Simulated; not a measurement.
**Cl_F (−1) in a 72-atom cell of MgF2 (P4_2/mnm)**

Wanted: the geometry of Cl_F at charge −1 in MgF2 (P4_2/mnm), and the states that it brings. We take a cell of 72 host atoms with 1 F taken out and 1 Cl put in.

Method: plane-wave PAW DFT, PBEsol; relaxation and single points of a defect supercell at fixed charge in a uniform background.

## Step 1: Set-up

The cell holds 72 atoms: 24 Mg, 47 F and 1 Cl. Its edges and angles: a = 9.279 Å, b = 9.279 Å, c = 9.191 Å, α = 90.0°, β = 90.0°, γ = 90.0°. It derives from MgF2 (space group P4_2/mnm). Nearest the centre at fractional (0.402, 0.598, 0.500): Cl28 at 0.00 Å, Mg25 at 1.99 Å, Mg62 at 2.00 Å, Mg68 at 2.00 Å, F48 at 2.58 Å, F29 at 2.82 Å, F15 at 2.82 Å, F35 at 2.82 Å. The cell carries charge −1.

Screening for the image-charge correction: ε∞ = (2.03, 2.03, 2.06), ε0 = (5.73, 5.73, 4.84), from a response run on this crystal (DFPT, PBEsol) at that run's own cell.

The cell's shortest repeat is 9.2 Å.

Spin is on, and the cell's moment is fixed at 1 μB.

## Step 2: Relaxation, PBEsol

Random displacements of about 0.05 Å break the site symmetry at the start, so that the relaxation can reach a distorted minimum if there is one. Forces are taken at one point at (¼, ¼, ¼). The cell holds 1 electron more than the neutral one, with a uniform background that keeps it neutral on the whole. The electron count is odd, so at least one spin is unpaired; this run locks the moment at 1 μB.

File qm1_M1.relax/input.yaml:

```yaml
crystal:
  lattice:
    - [9.27873723, 0.0, 0.0]
    - [0.0, 9.27873723, 0.0]
    - [0.0, 0.0, 9.19092355]
  atoms:
    - { symbol: Mg, position: [0.25, 0.25, 0.16666667] }
    - { symbol: Mg, position: [0.0, 0.0, 0.0] }
    - { symbol: F, position: [0.34826869, 0.34826869, 0.0] }
    - { symbol: F, position: [0.40173131, 0.09826869, 0.16666667] }
    - { symbol: F, position: [0.15173131, 0.15173131, 0.0] }
    - { symbol: F, position: [0.09826869, 0.40173131, 0.16666667] }
    - { symbol: Mg, position: [0.25, 0.25, 0.5] }
    - { symbol: Mg, position: [0.0, 0.0, 0.33333333] }
    - { symbol: F, position: [0.34826869, 0.34826869, 0.33333333] }
    - { symbol: F, position: [0.40173131, 0.09826869, 0.5] }
    - { symbol: F, position: [0.15173131, 0.15173131, 0.33333333] }
    - { symbol: F, position: [0.09826869, 0.40173131, 0.5] }
    - { symbol: Mg, position: [0.25, 0.25, 0.83333333] }
    - { symbol: Mg, position: [0.0, 0.0, 0.66666667] }
    - { symbol: F, position: [0.34826869, 0.34826869, 0.66666667] }
    - { symbol: F, position: [0.40173131, 0.09826869, 0.83333333] }
    - { symbol: F, position: [0.15173131, 0.15173131, 0.66666667] }
    - { symbol: F, position: [0.09826869, 0.40173131, 0.83333333] }
    - { symbol: Mg, position: [0.25, 0.75, 0.16666667] }
    - { symbol: Mg, position: [0.0, 0.5, 0.0] }
    - { symbol: F, position: [0.34826869, 0.84826869, 0.0] }
    - { symbol: F, position: [0.40173131, 0.59826869, 0.16666667] }
    - { symbol: F, position: [0.15173131, 0.65173131, 0.0] }
    - { symbol: F, position: [0.09826869, 0.90173131, 0.16666667] }
    - { symbol: Mg, position: [0.25, 0.75, 0.5] }
    - { symbol: Mg, position: [0.0, 0.5, 0.33333333] }
    - { symbol: F, position: [0.34826869, 0.84826869, 0.33333333] }
    - { symbol: Cl, position: [0.40173131, 0.59826869, 0.5] }
    - { symbol: F, position: [0.15173131, 0.65173131, 0.33333333] }
    - { symbol: F, position: [0.09826869, 0.90173131, 0.5] }
    - { symbol: Mg, position: [0.25, 0.75, 0.83333333] }
    - { symbol: Mg, position: [0.0, 0.5, 0.66666667] }
    - { symbol: F, position: [0.34826869, 0.84826869, 0.66666667] }
    - { symbol: F, position: [0.40173131, 0.59826869, 0.83333333] }
    - { symbol: F, position: [0.15173131, 0.65173131, 0.66666667] }
    - { symbol: F, position: [0.09826869, 0.90173131, 0.83333333] }
    - { symbol: Mg, position: [0.75, 0.25, 0.16666667] }
    - { symbol: Mg, position: [0.5, 0.0, 0.0] }
    - { symbol: F, position: [0.84826869, 0.34826869, 0.0] }
    - { symbol: F, position: [0.90173131, 0.09826869, 0.16666667] }
    - { symbol: F, position: [0.65173131, 0.15173131, 0.0] }
    - { symbol: F, position: [0.59826869, 0.40173131, 0.16666667] }
    - { symbol: Mg, position: [0.75, 0.25, 0.5] }
    - { symbol: Mg, position: [0.5, 0.0, 0.33333333] }
    - { symbol: F, position: [0.84826869, 0.34826869, 0.33333333] }
    - { symbol: F, position: [0.90173131, 0.09826869, 0.5] }
    - { symbol: F, position: [0.65173131, 0.15173131, 0.33333333] }
    - { symbol: F, position: [0.59826869, 0.40173131, 0.5] }
    - { symbol: Mg, position: [0.75, 0.25, 0.83333333] }
    - { symbol: Mg, position: [0.5, 0.0, 0.66666667] }
    - { symbol: F, position: [0.84826869, 0.34826869, 0.66666667] }
    - { symbol: F, position: [0.90173131, 0.09826869, 0.83333333] }
    - { symbol: F, position: [0.65173131, 0.15173131, 0.66666667] }
    - { symbol: F, position: [0.59826869, 0.40173131, 0.83333333] }
    - { symbol: Mg, position: [0.75, 0.75, 0.16666667] }
    - { symbol: Mg, position: [0.5, 0.5, 0.0] }
    - { symbol: F, position: [0.84826869, 0.84826869, 0.0] }
    - { symbol: F, position: [0.90173131, 0.59826869, 0.16666667] }
    - { symbol: F, position: [0.65173131, 0.65173131, 0.0] }
    - { symbol: F, position: [0.59826869, 0.90173131, 0.16666667] }
    - { symbol: Mg, position: [0.75, 0.75, 0.5] }
    - { symbol: Mg, position: [0.5, 0.5, 0.33333333] }
    - { symbol: F, position: [0.84826869, 0.84826869, 0.33333333] }
    - { symbol: F, position: [0.90173131, 0.59826869, 0.5] }
    - { symbol: F, position: [0.65173131, 0.65173131, 0.33333333] }
    - { symbol: F, position: [0.59826869, 0.90173131, 0.5] }
    - { symbol: Mg, position: [0.75, 0.75, 0.83333333] }
    - { symbol: Mg, position: [0.5, 0.5, 0.66666667] }
    - { symbol: F, position: [0.84826869, 0.84826869, 0.66666667] }
    - { symbol: F, position: [0.90173131, 0.59826869, 0.83333333] }
    - { symbol: F, position: [0.65173131, 0.65173131, 0.66666667] }
    - { symbol: F, position: [0.59826869, 0.90173131, 0.83333333] }
  host:
    repeats: [2, 2, 3]
    atoms:
      - { symbol: Mg, position: [0.5, 0.5, 0.5] }
      - { symbol: Mg, position: [0.0, 0.0, 0.0] }
      - { symbol: F, position: [0.69653738, 0.69653738, 0.0] }
      - { symbol: F, position: [0.80346262, 0.19653738, 0.5] }
      - { symbol: F, position: [0.30346262, 0.30346262, 0.0] }
      - { symbol: F, position: [0.19653738, 0.80346262, 0.5] }
total_charge: -1
basis:
  ecutwfc: 420
  xc_grid: 2
hamiltonian:
  xc: pbesol
  pseudopotentials: { kind: paw, paw: { folder: soft_1 }, xc_functional: pbe }
kpoints:
  mp_grid: { grid: [1, 1, 1], shift: [0.25, 0.25, 0.25] }
magnetization:
  spin_polarized: true
  initial_magnetization: 1
  spin_locking: { lock_magnetization: hard }
scf:
  occupations: { method: fixed }
  max_iter: 60
output:
  forces: true
  charged_corrections:
    epsilon: [2.03, 2.03, 2.06]
    static_epsilon: [5.73, 5.73, 4.84]
    defect_position: [0.401731, 0.598269, 0.5]
relax:
  f_tol: 0.02
  max_steps: 80
  random_displacement: { amplitude: 0.05, seed: 8615 }
checkpoint:
  write: "../qm1_M1.relax.run"
  compress: false
  write_wavefunctions: true
  write_every: 100000
```

Run with:

```
> dft run input.yaml --threads 4 --pin off --max-ram 7536MiB --backend cpu --events-out ev --progress --plain --runs-dir out
```

Numbers of over 12 decimals in the logs are rounded to 6 here.

Log:

```text
[... repeated set-up lines and file paths are left out, and long positions are rounded to six places ...]
Engine: dft, aarch64-unknown-linux-gnu
Pseudopotentials: kind: paw
Pseudopotential: Mg, paw, valence charge 10, recommended cutoff 420 eV (normal), soft_1/Mg.paw
Pseudopotential: F, paw, valence charge 7, recommended cutoff 420 eV (normal), soft_1/F.paw
Pseudopotential: Cl, paw, valence charge 7, recommended cutoff 420 eV (normal), soft_1/Cl.paw
Functional definition: PBEsol
  exchange = pbesol_x
  correlation = pbesol_c
Crystal: 72 atoms, lattice volume = 791.292 Å³
Basis set: ecut = 420 eV, 15483 PW (Γ), exchange–correlation on 128×128×128 points (8 copies of the dense FFT grid, shifted against one another)
Bands: 361, of which v1, the nominal top of the filled ones, is band 289 counted from 1 (288 counted from 0)
Symmetry: 1 space group operations
k-points: 1
Non-local potential: Mg, projectors of the file, l = 0: 3, l = 1: 2, l = 2: 1
Non-local potential: F, projectors of the file, l = 0: 2, l = 1: 2, l = 2: 1
Non-local potential: Cl, projectors of the file, l = 0: 2, l = 1: 2, l = 2: 1
PAW form: soft (Blöchl's): semilocal exchange-correlation on the pseudo side does not see the compensation charge
PAW frozen core: Mg, regenerated for the run's functional, and the local potential with it (the file was generated under x = pbe(κ = 0.804, μ = 0.219515), c = pbe(β = 0.066725))
PAW frozen core: F, regenerated for the run's functional, and the local potential with it (the file was generated under x = pbe(κ = 0.804, μ = 0.219515), c = pbe(β = 0.066725))
PAW frozen core: Cl, regenerated for the run's functional, and the local potential with it (the file was generated under x = pbe(κ = 0.804, μ = 0.219515), c = pbe(β = 0.066725))
PAW one-centre angular grid: Mg, 110 points (default); XC on 64 Gauss nodes
PAW one-centre angular grid: F, 110 points (default); XC on 64 Gauss nodes
PAW one-centre angular grid: Cl, 110 points (default); XC on 64 Gauss nodes
Initial density: superposition of atomic densities (chi_scale 0.1, normalization cell, long waves kept (reshape's long-wave potential 0.43 eV rms))
Starting moments: Σ|m| = 1 μB on 72 of 72 sites
Initial wavefunctions: pseudopotential atomic-orbital guess
Functional: x = pbesol(κ = 0.804, μ = 0.123457), c = pbesol(β = 0.046)
SCF iter   1: F=—  HF=-84704.932475 eV  |F-HF|=—  |Δ(HF+E_count)|=         —  Δρ=6.01e-2 (↑5.90e-2 ↓6.01e-2)  dr2=7.85e1  dr2_m=1.25e-2  M=1.000 μB ∫|m|=1.001 μB  β_m=0.30  ethr=3.10e-3  ⟨swp⟩=6.0  Hψ=2178  notcnv=0  defer=136
preconditioner: auto → Resta (q_TF=auto, 2.588 Å⁻¹)  ε∞=3.7  [insulator: Δε(μ)=0.954 eV  Ē_g=13.613 eV  n_scr=250 (ndim 8)  ℏωp=22.4 eV  f_vac=0.003  ε∞_Penn≈3.7]
spin=Collinear: Resta preconditioning applied to the charge; magnetization (m = ρ↑ − ρ↓) channel mixes plain (no charge-response kernel on spin).
SCF iter   2: F=—  HF=-84686.926239 eV  |F-HF|=—  |Δ(HF+E_count)|=    1.80e1  Δρ=3.45e-2 (↑3.33e-2 ↓3.45e-2)  dr2=3.03e1  dr2_m=6.99e-3  M=1.000 μB ∫|m|=1.003 μB  β_m=0.49  ethr=3.10e-3  ⟨swp⟩=2.0  Hψ=1313  notcnv=0  defer=138
SCF iter   3: F=—  HF=-84678.574400 eV  |F-HF|=—  |Δ(HF+E_count)|=    8.35e0  Δρ=1.07e-2 (↑1.02e-2 ↓1.07e-2)  dr2=4.36e0  dr2_m=1.14e-3  M=1.000 μB ∫|m|=1.010 μB  β_m=0.65  ethr=3.10e-3  ⟨swp⟩=3.0  Hψ=1317  notcnv=0  defer=138
SCF iter   4: F=—  HF=-84677.391701 eV  |F-HF|=—  |Δ(HF+E_count)|=    1.18e0  Δρ=2.39e-3 (↑2.32e-3 ↓2.39e-3)  dr2=2.22e-1  dr2_m=8.68e-5  M=1.000 μB ∫|m|=1.018 μB  β_m=0.73  ethr=7.56e-4  ⟨swp⟩=2.0  Hψ=1071  notcnv=0  defer=140
SCF iter   5: F=—  HF=-84677.385369 eV  |F-HF|=—  |Δ(HF+E_count)|=   6.33e-3  Δρ=9.29e-4 (↑9.18e-4 ↓9.29e-4)  dr2=1.91e-2  dr2_m=6.68e-6  M=1.000 μB ∫|m|=1.018 μB  β_m=0.87  ethr=3.85e-5  ⟨swp⟩=3.0  Hψ=1259  notcnv=0  defer=141
SCF iter   6: F=—  HF=-84677.398078 eV  |F-HF|=—  |Δ(HF+E_count)|=   1.27e-2  Δρ=5.51e-4 (↑5.51e-4 ↓5.47e-4)  dr2=5.33e-3  dr2_m=8.48e-7  M=1.000 μB ∫|m|=1.018 μB  β_m=0.74  ethr=3.31e-6  ⟨swp⟩=2.0  Hψ=979  notcnv=0  defer=141
SCF iter   7: F=—  HF=-84677.399190 eV  |F-HF|=—  |Δ(HF+E_count)|=   1.11e-3  Δρ=1.05e-4 (↑1.05e-4 ↓1.05e-4)  dr2=2.27e-4  dr2_m=4.18e-7  M=1.000 μB ∫|m|=1.018 μB  β_m=0.87  ethr=9.24e-7  ⟨swp⟩=2.0  Hψ=1034  notcnv=0  defer=141
SCF iter   8: F=—  HF=-84677.399502 eV  |F-HF|=—  |Δ(HF+E_count)|=   3.12e-4  Δρ=1.87e-5 (↑1.87e-5 ↓1.82e-5)  dr2=1.11e-5  dr2_m=2.76e-8  M=1.000 μB ∫|m|=1.018 μB  β_m=0.93  ethr=3.94e-8  ⟨swp⟩=2.0  Hψ=1045  notcnv=0  defer=141
SCF iter   9: F=-84677.399515 eV  HF=-84677.399516 eV  |F-HF|=9.99e-7  |Δ(HF+E_count)|=   1.40e-5  Δρ=1.11e-5 (↑1.10e-5 ↓1.11e-5)  dr2=2.23e-6  dr2_m=1.66e-9  M=1.000 μB ∫|m|=1.018 μB  ethr=1.73e-9  ⟨swp⟩=3.5  Hψ=1765  notcnv=0
SCF 1 converged in 9 iterations: F = -84677.399515 eV  dr2 = 2.23e-6
  greatest PAW one-centre occupation: 1.000 electrons in one spin orbital (limit 2), on the Mg atom at site 67 (counted from 0), in its partial waves of l = 1
relax step   1: F+E_penalty+E_count = -84677.39951467 eV  Δ(F+E_penalty+E_count) = +0.000e0 eV  max|allowed force component| = 5.027e0 eV/Å  Δτ_max = 0.0000 Å  (9 SCF iters, dr2 threshold 1.00e-5 eV, accepted)
[... the SCF cycles and remarks between the steps are left out from here to the last step ...]
relax step   2: F+E_penalty+E_count = -84679.62341368 eV  Δ(F+E_penalty+E_count) = -2.224e0 eV  max|allowed force component| = 1.418e0 eV/Å  Δτ_max = 0.1789 Å  (5 SCF iters, dr2 threshold 1.00e-4 eV, accepted)
relax step   3: F+E_penalty+E_count = -84680.32911687 eV  Δ(F+E_penalty+E_count) = -7.057e-1 eV  max|allowed force component| = 1.522e-1 eV/Å  Δτ_max = 0.1455 Å  (6 SCF iters, dr2 threshold 1.00e-4 eV, accepted)
relax step   4: F+E_penalty+E_count = -84680.35334092 eV  Δ(F+E_penalty+E_count) = -2.422e-2 eV  max|allowed force component| = 3.271e-2 eV/Å  Δτ_max = 0.0256 Å  (6 SCF iters, dr2 threshold 1.45e-6 eV, accepted)
SCF iter   1: F=—  HF=-84680.351977 eV  |F-HF|=—  |Δ(HF+E_count)|=         —  Δρ=1.68e-4 (↑1.68e-4 ↓1.68e-4)  dr2=4.17e-4  dr2_m=7.78e-7  M=1.000 μB ∫|m|=1.017 μB  β_m=0.30  ethr=1.28e-6  ⟨swp⟩=4.0  Hψ=1283  notcnv=0  defer=141
SCF iter   2: F=—  HF=-84680.351943 eV  |F-HF|=—  |Δ(HF+E_count)|=   3.34e-5  Δρ=1.19e-4 (↑1.18e-4 ↓1.19e-4)  dr2=2.06e-4  dr2_m=3.63e-7  M=1.000 μB ∫|m|=1.017 μB  β_m=0.65  ethr=7.23e-8  ⟨swp⟩=2.0  Hψ=774  notcnv=0  defer=137
SCF iter   3: F=—  HF=-84680.351904 eV  |F-HF|=—  |Δ(HF+E_count)|=   3.92e-5  Δρ=1.11e-5 (↑1.09e-5 ↓1.11e-5)  dr2=2.28e-6  dr2_m=4.90e-9  M=1.000 μB ∫|m|=1.017 μB  β_m=0.69  ethr=3.57e-8  ⟨swp⟩=3.0  Hψ=1118  notcnv=0  defer=135
SCF iter   4: F=—  HF=-84680.353723 eV  |F-HF|=—  |Δ(HF+E_count)|=   1.82e-3  Δρ=5.23e-6 (↑5.23e-6 ↓5.23e-6)  dr2=4.72e-7  dr2_m=9.44e-10  M=1.000 μB ∫|m|=1.017 μB  β_m=0.68  ethr=3.95e-10  ⟨swp⟩=2.0  Hψ=1116  notcnv=0  defer=135
SCF iter   5: F=-84680.353723 eV  HF=-84680.353723 eV  |F-HF|=4.98e-9  |Δ(HF+E_count)|=   9.81e-9  Δρ=1.21e-6 (↑1.20e-6 ↓1.21e-6)  dr2=4.22e-8  dr2_m=9.67e-11  M=1.000 μB ∫|m|=1.017 μB  ethr=1.73e-11  ⟨swp⟩=4.0  Hψ=1890  notcnv=0
SCF 5 converged in 5 iterations: F = -84680.353723 eV  dr2 = 4.22e-8
relax step   5: F+E_penalty+E_count = -84680.35372345 eV  Δ(F+E_penalty+E_count) = -3.825e-4 eV  max|allowed force component| = 3.710e-3 eV/Å  Δτ_max = 0.0068 Å  (5 SCF iters, accepted)
NSCF: frozen V_eff on 1 k-points
the band table was solved once a step of the walk had ended and its energy, with any forces and stress, was formed, with the checks that follow a solve (3066 applications of the Hamiltonian). They found nothing against the state; [...]
SCF converged after 5 iterations
Magnetization: 1.0000 μB (289.0000 up, 288.0000 down)
Absolute magnetization: 1.0190 μB (∫|ρ↑−ρ↓|, with the PAW one-centre terms)
Spin contamination: 0.0002 ħ² per cell (⟨S²⟩ above its minimum at these occupations)
Per-site moments (μB) at R_I (Å): [(0.00371318, 0.818505), (0.00363376, 0.814232), (0.00242218, 0.820831), [... 69 left out ...]
Free energy (F): -84680.353723 eV
Harris-Foulkes:  -84680.353723 eV  (|F-HF|=4.98e-9)
Internal energy: -84680.353723 eV  (E = F + TS)
E sigma→0 (E₀):  -84680.353723 eV
Fermi energy:    9.819783 (↑ 9.819783, ↓ 3.493954) eV
--- Per-component energies (eV) ---
  E_band       = -9782.766989
  E_kinetic    = 11228.896883
  E_local      = -66005.449830  (includes V_loc(G=0)·N_el)
  E_nonlocal   = 8835.117971
  E_hartree    = 23099.045300
  E_xc         = -4351.853128
  E_vxc        = -5600.448489  (∫ρ·V_xc dr)
  E_paw        = -16917.270916  (= ΣΔE_a)
  E_vpaw       = -4439.003941  (= ΣTr[D̂ρ^β])
  E_aug_tail   = 0.029363  (compensation charges beyond the density's cutoff)
  E_ewald      = -40572.355299
  E_core_change = 3.485933  (= ΣΔE_core)
  E_smearing   = -0.000000  (= −TS)
  E_closure    = -0.000000  (closes the sum)
  E_deformation_potential = -12.995979  (in the stress; not in F)
  Σ components = -84680.353723   (vs F -84680.353723, Δ=0.00e0)
--- Forces (eV/Å), atoms counted from 1 ---
  atom   1  Mg     0.00072186     0.00058411     0.00073374
  atom   2  Mg     0.00082855    -0.00071847    -0.00025611
  [... 12 atoms left out ...]
  atom  15  F     -0.00066733    -0.00270924     0.00145052
  [... 9 atoms left out ...]
  atom  25  Mg     0.00050145    -0.00154484     0.00087152
  [... 2 atoms left out ...]
  atom  28  Cl     0.00269453    -0.00185978    -0.00077571
  atom  29  F     -0.00134403    -0.00024942    -0.00136281
  [... 3 atoms left out ...]
  atom  33  F      0.00040952     0.00149922     0.00125475
  [... 1 atom left out ...]
  atom  35  F     -0.00162638    -0.00031343     0.00141753
  [... 12 atoms left out ...]
  atom  48  F     -0.00068427     0.00014257    -0.00018931
  [... 13 atoms left out ...]
  atom  62  Mg    -0.00155095     0.00212445     0.00285112
  [... 5 atoms left out ...]
  atom  68  Mg    -0.00159279     0.00225176    -0.00371003
  [... 2 atoms left out ...]
  atom  71  F      0.00280546     0.00095145     0.00221224
  [... 1 atom left out ...]
  max |Σ_I F_I| component: 3.14e-5 eV/Å
--- Charged-cell corrections in eV (Makov–Payne, q = -1.000 e, ε = [5.730, 5.730, 4.840]) ---
  F (periodic)     = -84680.353723  (uncorrected; the corrections below are reported, never added to it)
  E_corr1          = +0.406973  (monopole, q²α_M/2ε̄L, of the cell on which ε is isotropic)
  F Makov-Payne    = -84679.946751  (F + E_corr1; no measured alignment; for a localised charge, not one spread in a band: unchecked)
  no potential alignment in this run, which stands beside a crystal: run the host's input off dft write-host-input, and read the two finished runs by dft place-levels (neither reads a slab, a wire or a sheet, whose cell leaves a vacuum)
--- Band table (eV) ---
  k-point 0 ↑: bands = ["-68.1626", "-68.1621", "-68.1466", "-68.1451", [... 353 left out ...] "17.8778", "17.9138", "17.9455", "18.0162"]
  k-point 0 ↓: bands = ["-68.1594", "-68.1588", "-68.1425", "-68.1410", [... 353 left out ...] "17.9338", "17.9740", "18.0111", "18.0729"]
--- Relaxed structure (5 steps of the walk, 5 accepted, 0 SCFs on fresh bases) ---
  F+E_penalty+E_count = -84680.35372345 eV   max|allowed force component| = 3.710e-3 eV/Å
  atoms:
    - { symbol: Mg, position: [0.250699, 0.248538, 0.166240] }
    - { symbol: Mg, position: [0.002128, -0.001745, 0.000313] }
    [... 12 atoms left out ...]
    - { symbol: F, position: [0.357487, 0.339158, 0.671275] }
    [... 9 atoms left out ...]
    - { symbol: Mg, position: [0.224025, 0.776427, 0.500288] }
    [... 2 atoms left out ...]
    - { symbol: Cl, position: [0.394927, 0.604930, 0.500325] }
    - { symbol: F, position: [0.138099, 0.664881, 0.332323] }
    [... 3 atoms left out ...]
    - { symbol: F, position: [0.335609, 0.862165, 0.668256] }
    [... 1 atom left out ...]
    - { symbol: F, position: [0.138030, 0.664974, 0.668325] }
    [... 12 atoms left out ...]
    - { symbol: F, position: [0.604881, 0.395634, 0.500322] }
    [... 13 atoms left out ...]
    - { symbol: Mg, position: [0.516957, 0.483497, 0.321109] }
    [... 5 atoms left out ...]
    - { symbol: Mg, position: [0.516910, 0.483445, 0.679530] }
    [... 2 atoms left out ...]
    - { symbol: F, position: [0.660968, 0.643041, 0.671219] }
    [... 1 atom left out ...]
```

Wall time 2.2 min (4 threads of Arm Neoverse V1, shared host); peak memory 3.1 GiB.

The steps of the relaxation:

```csv
step,energy less that of the first step (eV),largest force component (eV/Å)
1,0.0000,5.0273
2,-2.2239,1.4176
3,-2.9296,0.1522
4,-2.9538,0.0327
5,-2.9542,0.0037
```

The atoms that moved most (Å, from the sites as typed, ahead of the random displacement, the mean shift of all atoms taken out):

```csv
atom,dx,dy,dz,length
Mg25,-0.242,0.242,0.000,0.342
Mg68,0.156,-0.157,0.115,0.249
Mg62,0.157,-0.156,-0.115,0.249
F30,-0.140,0.141,0.000,0.199
F35,-0.128,0.120,0.012,0.176
F29,-0.127,0.119,-0.012,0.175
F27,-0.119,0.127,-0.012,0.174
F33,-0.118,0.126,0.012,0.173
```

The largest force component ends at 0.0037 eV/Å, within the tolerance of 0.02 eV/Å. The energy fell by 2.95 eV, counted from the randomly displaced start.

Neighbours of Cl28 at the end:

```csv
atom,distance (Å)
Mg25,2.247
Mg68,2.294
Mg62,2.295
F48,2.751
F29,2.894
F35,2.894
F33,2.895
F27,2.896
F9,2.944
F15,2.945
F71,2.947
F65,2.948
```

(Continued in part 2 of 2.)

[Logs are printed without paths, hosts, clocks, repeated set-up lines and the standing remarks that a program may print on its own settings, such as how far it seeks lower states.]

[Hosts, paths, dates, database ids (printed as entryN), source tags and the programs' standing remarks are cut or masked in the printed files.]

[A defect's name tells the site on which it was built; relaxed atoms can leave that site.]

[For some hosts the program warned that the k-mesh of the response run may be too coarse for force constants and the static dielectric constant; such warnings are not shown here.]
